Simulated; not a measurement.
# From HSE06 to G0W0: Si2N2O (Sinoite), part 2 of 2

Wanted: the gap of Si2N2O (Sinoite) with a many-body correction, and the time that it takes.

HSE06, then G0W0 on it, plane waves, PAW. Known limits of the many-body steps: finite bands, screening cutoff and k mesh; no spin-orbit coupling in G0W0.

So far. Step 2 (The starting point: HSE06): Over mesh and listed points the gap is 6.623 eV, direct, at k = Γ.

In doubt: masses and optical values from hybrid runs of this build are listed as unsure (step 3), which bears on the screening that GW takes from such a start.

## (3) G0W0 on the 4×4×4 mesh

G0W0 replaces the xc potential by a self-energy built once from the orbitals of the start. Levels are corrected in the window of bands that the input names, at points of the mesh.

This step: G0W0 on HSE06, plane waves, PAW; PAW set soft_1.

File input.yaml:

```yaml
crystal:
  lattice:
    - [4.4345, -2.7465, 0.0]
    - [4.4345, 2.7465, 0.0]
    - [0.0, 0.0, 4.849]
  atoms:
    - { symbol: Si, position: [0.0268637667, 0.3273850703, 0.2756089553] }
    - { symbol: Si, position: [0.9731362333, 0.6726149297, 0.7756089553] }
    - { symbol: Si, position: [0.6726149297, 0.9731362333, 0.2756089553] }
    - { symbol: Si, position: [0.3273850703, 0.0268637667, 0.7756089553] }
    - { symbol: "N", position: [0.0959594669, 0.3430010005, 0.6197741386] }
    - { symbol: "N", position: [0.9040405331, 0.6569989995, 0.1197741386] }
    - { symbol: "N", position: [0.6569989995, 0.9040405331, 0.6197741386] }
    - { symbol: "N", position: [0.3430010005, 0.0959594669, 0.1197741386] }
    - { symbol: O, position: [0.7922063002, 0.2077936998, 0.2252338121] }
    - { symbol: O, position: [0.2077936998, 0.7922063002, 0.7252338121] }
kpoints:
  mp_grid: { grid: [4, 4, 4] }
hamiltonian:
  xc: hse06
  pseudopotentials: { kind: paw, paw: { folder: soft_1 } }
scf:
  occupations: { method: fixed }
gw:
  n_empty_bands: 301
  ecut_chi: 108
  qp_bands: [v3, c3]
  qp_kpoints: band_edges
  screening: { model: contour_deformation }
```

The run is started by

```bash
> dft run input.yaml --threads 3 --pin off --max-ram 92160MiB --backend cuda --events-out ev --progress --plain --runs-dir out --devices 1 --max-vram 13GiB
```

Numbers of over 12 decimals in the logs are rounded to 6 here.

Output:

```text
GPUs: using 1 of 1 available (devices: 1).
[...]
GPU FFT provider: cuFFT
GPU libraries: cuBLAS 13.8.2, cuFFT 12.4.0, cuSOLVER 12.3.4
Crystal: 10 atoms, lattice volume = 118.115 Å³
Basis set: ecut = 420 eV, 2291 PW (Γ)
Bands: 34, of which v1, the nominal top of the filled ones, is band 24 counted from 1 (23 counted from 0)
Symmetry: 4 space group operations
[...]
k-points: 21 of 64 (time reversal used)
[...]
GPU buffer pool allocated for 46656 grid points (all kernels)
[...]
SCF iter   1: F=—  HF=-5233.923059 eV  |F-HF|=—  |Δ(HF+E_count)|=         —  Δρ=1.49e-1  dr2=2.82e1  ethr=1.00e-1  ⟨swp⟩=5.1  Hψ=2672  notcnv=0
[...]
SCF iter   6: F=-5225.241911 eV  HF=-5225.242713 eV  |F-HF|=8.02e-4  |Δ(HF+E_count)|=   9.00e-4  Δρ=1.34e-3  dr2=1.29e-3  ethr=7.42e-6  ⟨swp⟩=4.0  Hψ=2407  notcnv=0
SCF 1 stopped early in 6 iterations: F = -5225.241911 eV  dr2 = 1.29e-3
[...]
GPU FFT provider: cuFFT
GPU libraries: cuBLAS 13.8.2, cuFFT 12.4.0, cuSOLVER 12.3.4
[...]
GPU buffer pool allocated for 46656 grid points (all kernels)
[...]
Frozen-core exchange: fock
SCF iter   1: F=—  HF=-5227.294924 eV  |F-HF|=—  |Δ(HF+E_count)|=         —  Δρ=7.34e-3  dr2=3.46e-2  ethr=2.70e-5  ⟨swp⟩=7.9  Hψ=3492  notcnv=0
[...]
SCF iter   6: F=-5227.297043 eV  HF=-5227.297043 eV  |F-HF|=1.83e-7  |Δ(HF+E_count)|=   2.77e-5  Δρ=2.02e-5  dr2=3.11e-6  ethr=8.63e-8  ⟨swp⟩=3.1  Hψ=2173  notcnv=0
SCF 2 stopped early in 6 iterations: F = -5227.297043 eV  dr2 = 3.11e-6
[...]
hybrid outer 1: dexx = +1.725e-2 eV, tail = 2.06e-5 eV
GPU FFT provider: cuFFT
GPU libraries: cuBLAS 13.8.2, cuFFT 12.4.0, cuSOLVER 12.3.4
GPU buffer pool allocated for 46656 grid points (all kernels)
[...]
Frozen-core exchange: fock
SCF iter   1: F=—  HF=-5227.296995 eV  |F-HF|=—  |Δ(HF+E_count)|=         —  Δρ=2.46e-5  dr2=1.80e-7  ethr=2.14e-7  ⟨swp⟩=4.3  Hψ=1790  notcnv=0
[...]
SCF iter   2: F=-5227.296996 eV  HF=-5227.296996 eV  |F-HF|=4.50e-9  |Δ(HF+E_count)|=   3.67e-7  Δρ=9.71e-6  dr2=6.86e-8  ethr=3.34e-10  ⟨swp⟩=6.6  Hψ=3083  notcnv=0  defer=18
SCF 3 converged in 2 iterations: F = -5227.296996 eV  dr2 = 6.86e-8
[...]
NSCF: frozen V_eff on 21 k-points
Exchange-term sweep: 0 of 21 (spin, k) points
Exchange-term sweep: 2 of 21 (spin, k) points
Exchange-term sweep: 3 of 21 (spin, k) points
Exchange-term sweep: 4 of 21 (spin, k) points
Exchange-term sweep: 5 of 21 (spin, k) points
Exchange-term sweep: 6 of 21 (spin, k) points
Exchange-term sweep: 7 of 21 (spin, k) points
Exchange-term sweep: 8 of 21 (spin, k) points
Exchange-term sweep: 9 of 21 (spin, k) points
Exchange-term sweep: 10 of 21 (spin, k) points
Exchange-term sweep: 11 of 21 (spin, k) points
Exchange-term sweep: 12 of 21 (spin, k) points
Exchange-term sweep: 13 of 21 (spin, k) points
Exchange-term sweep: 14 of 21 (spin, k) points
Exchange-term sweep: 15 of 21 (spin, k) points
Exchange-term sweep: 16 of 21 (spin, k) points
Exchange-term sweep: 17 of 21 (spin, k) points
Exchange-term sweep: 18 of 21 (spin, k) points
Exchange-term sweep: 19 of 21 (spin, k) points
Exchange-term sweep: 20 of 21 (spin, k) points
Exchange-term sweep: 21 of 21 (spin, k) points
G₀W₀ screening: q 1/21
[... further progress lines ...]
[...]
Free energy (F): -5227.296996 eV
Frozen-core exchange: fock
[...]
Internal energy: -5227.296996 eV  (E = F + TS)
E sigma→0 (E₀):  -5227.296996 eV
Fermi energy:    4.501034 eV
[...]
--- Band table (eV; the first three rows and the last of 21) ---
  k-point 0: bands = [... 20 lower, 2.6638, 3.3347, 3.6463, 4.5010, 11.1242, 12.6349, 12.6909, 13.5136, ... 2 higher]
  k-point 1: bands = [... 20 lower, 2.5600, 3.2148, 3.8585, 4.4249, 11.8443, 12.6376, 13.1074, 13.2220, ... 2 higher]
  k-point 2: bands = [... 20 lower, 2.9350, 2.9350, 4.2444, 4.2444, 11.9883, 11.9883, 12.6543, 12.6543, ... 2 higher]
  k-point 20: bands = [... 20 lower, 2.7220, 2.7220, 3.8300, 3.8300, 12.2268, 12.2268, 13.2337, 13.2337, ... 2 higher]
  guard bands above this table: 4 of the run's 34 bands. The solve was not asked for them (output.publish_guard_bands: true or output.eigenvalues: true publishes all)
--- G₀W₀: contour deformation, 5 samples at zero and on the imaginary axis and 2 off it, 64 q-points, 301 empty bands' worth ---
  eigenvalues of the whole cell's RPA ε∞ on this k-mesh (on a slab, of 1 + 4πα/V) = 2.6108, 2.8119, 2.9113; static W/v taken at q = 0 is 0.360172
  bands read: the sum over 325 bands ends inside a degenerate multiplet in 7 slots, whose members it reads at an even weight; the widest, k=2: bands 325 to 326 (counted from 1) at 1/2 each
  gw.qp_kpoints: band_edges: 17 of 21 stored k-points solved, in 1 pass; an edge of the gap read off the rows below is read off those points alone
    valence top: of the k-points left out ik 7 came nearest to being solved in a further pass, in band 24 (counted from 1, as in the quasiparticle table): it holds the edge there only if its correction is more favourable than any solved in that band by at least 0.571 eV; those differ by 0.071 eV
    conduction bottom: of the k-points left out ik 13 came nearest to being solved in a further pass, in band 25 (counted from 1, as in the quasiparticle table): it holds the edge there only if its correction is more favourable than any solved in that band by at least 1.441 eV; those differ by 0.355 eV
    ik  band        ε_KS         Σx   Σc(E_QP)       V_xc       Z   E_QP_lin       E_QP  E_QP is
     0    22      3.3347   -21.3167     3.0619   -17.7236  0.8221     2.8017     2.8035  root
     0    23      3.6463   -21.6493     3.0080   -18.1373  0.8244     3.1407     3.1423  root
     0    24      4.5010   -22.3283     3.0227   -18.8857  0.8253     4.0801     4.0811  root
     0    25     11.1242    -7.0384    -3.5005   -11.1004  0.8681    11.6871    11.6857  root
     0    26     12.6349    -5.7731    -3.8839   -10.3845  0.8635    13.3650    13.3623  root
     0    27     12.6909    -8.8181    -4.0065   -13.8159  0.8537    13.6872    13.6822  root
     1    22      3.2148   -21.4197     3.0768   -17.8129  0.8225     2.6830     2.6848  root
     1    23      3.8585   -22.0312     3.0497   -18.5060  0.8242     3.3817     3.3831  root
     1    24      4.4249   -22.5827     3.0902   -19.0752  0.8244     4.0066     4.0076  root
     1    25     11.8443    -7.0560    -3.5138   -11.1638  0.8663    12.4399    12.4382  root
     1    26     12.6376    -8.1223    -3.9461   -12.9849  0.8565    13.5584    13.5541  root
     1    27     13.1074    -7.9054    -4.1406   -12.9848  0.8533    14.0509    14.0462  root
     2    22      2.9350   -21.6177     3.1181   -17.9675  0.8227     2.4010     2.4028  root
     2    23      4.2444   -22.6097     3.1052   -19.0791  0.8240     3.8180     3.8190  root
     2    24      4.2444   -22.6097     3.1052   -19.0791  0.8240     3.8180     3.8190  root
     2    25     11.9883    -7.7065    -4.0316   -12.6250  0.8588    12.8790    12.8752  root
     2    26     11.9883    -7.7065    -4.0316   -12.6250  0.8588    12.8790    12.8752  root
     2    27     12.6543    -8.1983    -3.9738   -13.0887  0.8569    13.5751    13.5708  root
     3    22      3.3435   -21.5284     3.0764   -17.9293  0.8221     2.8190     2.8208  root
     3    23      3.5554   -22.1191     3.1537   -18.4650  0.8231     3.0535     3.0551  root
     3    24      4.3085   -22.2414     3.0337   -18.7718  0.8251     3.8714     3.8725  root
     3    25     11.8956    -6.9944    -3.5120   -11.1000  0.8658    12.4909    12.4893  root
     3    26     12.5832    -6.5050    -3.9495   -11.2448  0.8615    13.3766    13.3735  root
     3    27     13.1347    -7.4340    -3.9588   -12.2816  0.8560    14.0277    14.0235  root
     4    22      3.2301   -21.4049     3.0737   -17.7988  0.8222     2.6959     2.6977  root
     4    23      3.6961   -22.4297     3.1742   -18.7793  0.8233     3.2184     3.2198  root
     4    24      4.2210   -22.4374     3.0925   -18.9088  0.8243     3.7838     3.7849  root
     4    25     12.3906    -6.7867    -3.5776   -10.9974  0.8651    13.0256    13.0237  root
     4    26     12.6045    -7.5368    -3.9730   -12.3639  0.8584    13.4623    13.4586  root
     4    27     12.6640    -7.4740    -3.9885   -12.3287  0.8575    13.5341    13.5303  root
     5    22      2.8989   -21.5660     3.1344   -17.8892  0.8220     2.3545     2.3565  root
     5    23      4.0034   -22.6307     3.1590   -19.0281  0.8235     3.5587     3.5599  root
     5    24      4.0034   -22.6307     3.1590   -19.0281  0.8235     3.5587     3.5599  root
     5    25     12.3908    -7.6973    -4.0581   -12.6485  0.8575    13.2879    13.2839  root
     5    26     12.3908    -7.6973    -4.0581   -12.6485  0.8575    13.2879    13.2839  root
     5    27     12.7527    -6.9325    -3.8666   -11.5929  0.8615    13.5496    13.5465  root
     6    22      3.0716   -22.3083     3.2274   -18.5738  0.8219     2.5628     2.5645  root
     6    23      3.7239   -21.9265     3.0990   -18.3307  0.8235     3.2255     3.2270  root
     6    24      4.0161   -22.2423     3.0994   -18.6863  0.8237     3.5583     3.5595  root
     6    25     12.9885    -6.4800    -3.8813   -11.1306  0.8604    13.7608    13.7577  root
[...]
19    22      3.2836   -22.3097     3.2479   -18.5447  0.8219     2.7647     2.7665  root
    19    23      3.9303   -21.7753     2.9571   -18.3606  0.8249     3.4714     3.4726  root
    19    24      3.9738   -21.5084     2.9434   -18.0945  0.8239     3.5019     3.5033  root
    19    25     12.8478    -6.3655    -3.8300   -10.9279  0.8615    13.5828    13.5800  root
    19    26     12.8712    -7.9070    -4.1375   -12.9687  0.8559    13.7998    13.7954  root
    19    27     13.0627    -6.7315    -4.0366   -11.5632  0.8587    13.8611    13.8578  root
    20    22      2.7220   -22.9720     3.4613   -18.9818  0.8188     2.1912     2.1931  root
    20    23      3.8300   -21.5171     2.9633   -18.0731  0.8240     3.3479     3.3493  root
    20    24      3.8300   -21.5171     2.9633   -18.0731  0.8240     3.3479     3.3493  root
    20    25     12.2268    -7.8410    -3.9597   -12.7050  0.8582    13.1352    13.1312  root
    20    26     12.2268    -7.8410    -3.9597   -12.7050  0.8582    13.1352    13.1312  root
    20    27     13.2337    -7.1721    -4.0941   -12.1315  0.8569    14.1030    14.0991  root
```

The job ended after 94 s (1 × NVIDIA H100 80GB HBM3 (shared by 6 runs) with 3 threads of AMD EPYC 7R13 (Zen 3), shared host; peak memory 2 GiB; 2 min of CPU time).

Numbers from this step:

| Item | Value |
| --- | --- |
| bands summed | 325 |
| RPA ε∞ on this mesh (eigenvalues) | 2.611, 2.812, 2.911 |
| plane waves in the screening matrix | 291 |
| q-points in the mesh | 64 |
| G0W0 gap over the corrected points | 7.605 eV |
| k of the valence top | 0, 0, 0 |
| k of the conduction bottom | 0, 0, 0 |
| starting gap on the mesh | 6.623 eV |
| Z at the valence top | 0.8253 |
| Z at the conduction bottom | 0.8681 |
| least direct G0W0 gap over the corrected points | 7.605 eV |

Over 17 of 21 irreducible mesh points the G0W0 gap is 7.605 eV, direct, at k = Γ. The HSE06 gap of this run on the mesh is 6.623 eV. The two states that bound the G0W0 gap lie that far apart at the start, so the correction of the gap is 7.605 − 6.623 = +0.982 eV.

Labels follow the order of the start: v1 is the top filled band, c1 the lowest empty one; levels that stay degenerate share a row, the window can cut a multiplet, doubted levels are not marked in this list, bands outside the window were not corrected, and the list may be a part of the corrected levels. Levels before and after the correction, in eV, zero at the valence-band top of each column:

|  | conduction bottom | valence top |
| --- | --- | --- |
| HSE06 | 6.62 | 0.00 |
| G0W0 | 7.60 | 0.00 |

|  | level | occupation | energy (eV) |
| --- | --- | --- | --- |
| HSE06 | Γ v3 | 2 | -1.166 |
| HSE06 | Γ v2 | 2 | -0.855 |
| HSE06 | Γ v1 | 2 | 0.000 |
| HSE06 | Γ c1 | 0 | 6.623 |
| HSE06 | Γ c2 | 0 | 8.134 |
| HSE06 | Γ c3 | 0 | 8.190 |
| G0W0 | Γ v3 | 2 | -1.278 |
| G0W0 | Γ v2 | 2 | -0.939 |
| G0W0 | Γ v1 | 2 | 0.000 |
| G0W0 | Γ c1 | 0 | 7.605 |
| G0W0 | Γ c2 | 0 | 9.281 |
| G0W0 | Γ c3 | 0 | 9.601 |

The parts of the quasiparticle energy for the two states that bound the G0W0 gap, in eV on the run's own scale (QP = start + Σx + Σc − Vxc, with Σc at the quasiparticle energy):

| edge | k | band | start | Σx | Σc | Vxc | Z | QP |
| --- | --- | --- | --- | --- | --- | --- | --- | --- |
| valence top | Γ | 24 | 4.501 | −22.328 | 3.023 | −18.886 | 0.825 | 4.081 |
| conduction bottom | Γ | 25 | 11.124 | −7.038 | −3.501 | −11.100 | 0.868 | 11.686 |

For a hybrid start, Vxc holds its share of exact exchange.

## (4) The runs together

Each gap is the least one over the points named; times are wall times on shared hosts, not benchmarks. A G0W0 time includes the run's own self-consistent start. Runs with listed points see these and the mesh alone, so an edge that moves elsewhere is missed.

| level | mesh | files, cutoff | bands summed, screening | points | gap (eV) | valence top | conduction bottom | least direct gap (eV) | time |
| --- | --- | --- | --- | --- | --- | --- | --- | --- | --- |
| HSE06 | 4×4×4 | soft_1 PAW, 420 eV | - | mesh and listed points | 6.623 | Γ | Γ | 6.623 | 34 s |
| G0W0@HSE06 | 4×4×4 | soft_1 PAW, 420 eV | 325, 108 eV | 17 of 21 irreducible mesh points | 7.605 | Γ | Γ | 7.605 | 94 s |

## (5) Results

| Property | Result |
| --- | --- |
| HSE06 gap over mesh and listed points | 6.623 eV, direct, at k = Γ |
| G0W0@HSE06 gap over 17 of 21 irreducible mesh points | 7.605 eV, direct, at k = Γ |
| GW settings | 4×4×4 mesh, 301 empty bands, screening to 108 eV, PAW set soft_1 files |
| known limits | finite bands, screening cutoff and k mesh; no spin-orbit coupling in G0W0 |

**Reading.** Over 17 of 21 irreducible mesh points the G0W0 gap is 7.605 eV, direct, at k = Γ. The HSE06 gap of this run on the mesh is 6.623 eV. The two states that bound the G0W0 gap lie that far apart at the start, so the correction of the gap is 7.605 − 6.623 = +0.982 eV. The valence state moves by 4.081 − 4.501 = −0.420 eV and the conduction state by 11.686 − 11.124 = +0.562 eV, on the run's own scale; how far single levels stand from their limit in bands is not shown. Both edges that HSE06 shows over mesh and listed points lie at k points where levels were corrected. Levels at other points were not corrected, so a lower G0W0 gap elsewhere in the zone is not ruled out. No second run with other bands and screening cutoff is shown, so the distance to the basis limit is not known. On another start, G0W0@LDA runs of this series (4×4×4 mesh, soft_1 PAW; not shown as steps) give 6.601 eV with 130 bands and 54 eV, 6.892 eV with 325 bands and 108 eV and 7.050 eV with 671 bands and 180 eV. G0W0 on other starts in this series, not shown as steps and not all at these settings: 6.892 eV on LDA (4×4×4, soft_1 PAW, 325 bands, 108 eV) and 7.805 eV on PBE0 (4×4×4, soft_1 PAW, 325 bands, 108 eV). The G0W0 runs are scalar-relativistic. No pair of G0W0 runs that differ in the mesh alone is shown (4×4×4 is a supercell whose nearest images lie 19 Å apart), so the error from the mesh is not known here. G0W0 is shown with one set of atomic data (soft_1 PAW), so the error from the files is not known here.

[Paths, hosts, dates, memory and timing lines, banners, echoed tables and standing remarks are left out of the program output.]

[Logs are printed without paths, hosts, clocks, repeated set-up lines and the standing remarks that a program may print on its own settings, such as how far it seeks lower states.]

[Runs of the session that timed out or met a known fault of the program may be left out.]

[Cells called generated may have been cut or substituted from an entry of the Crystallography Open Database or the Materials Project.]

[Hosts, paths, dates, database ids (printed as entryN), source tags and the programs' standing remarks are cut or masked in the printed files.]

[Where an RPA ε∞ is given, it is that of the G0W0 mesh and is not shown converged in it. Names of k-points follow the symmetry that the program found, which can be lower than the space group named. Band edges on a path are those of the sampled points; other points can move an edge, and change direct to indirect where valleys lie close.]

[Hybrid gaps are those of their k-mesh and are not shown converged in it.]
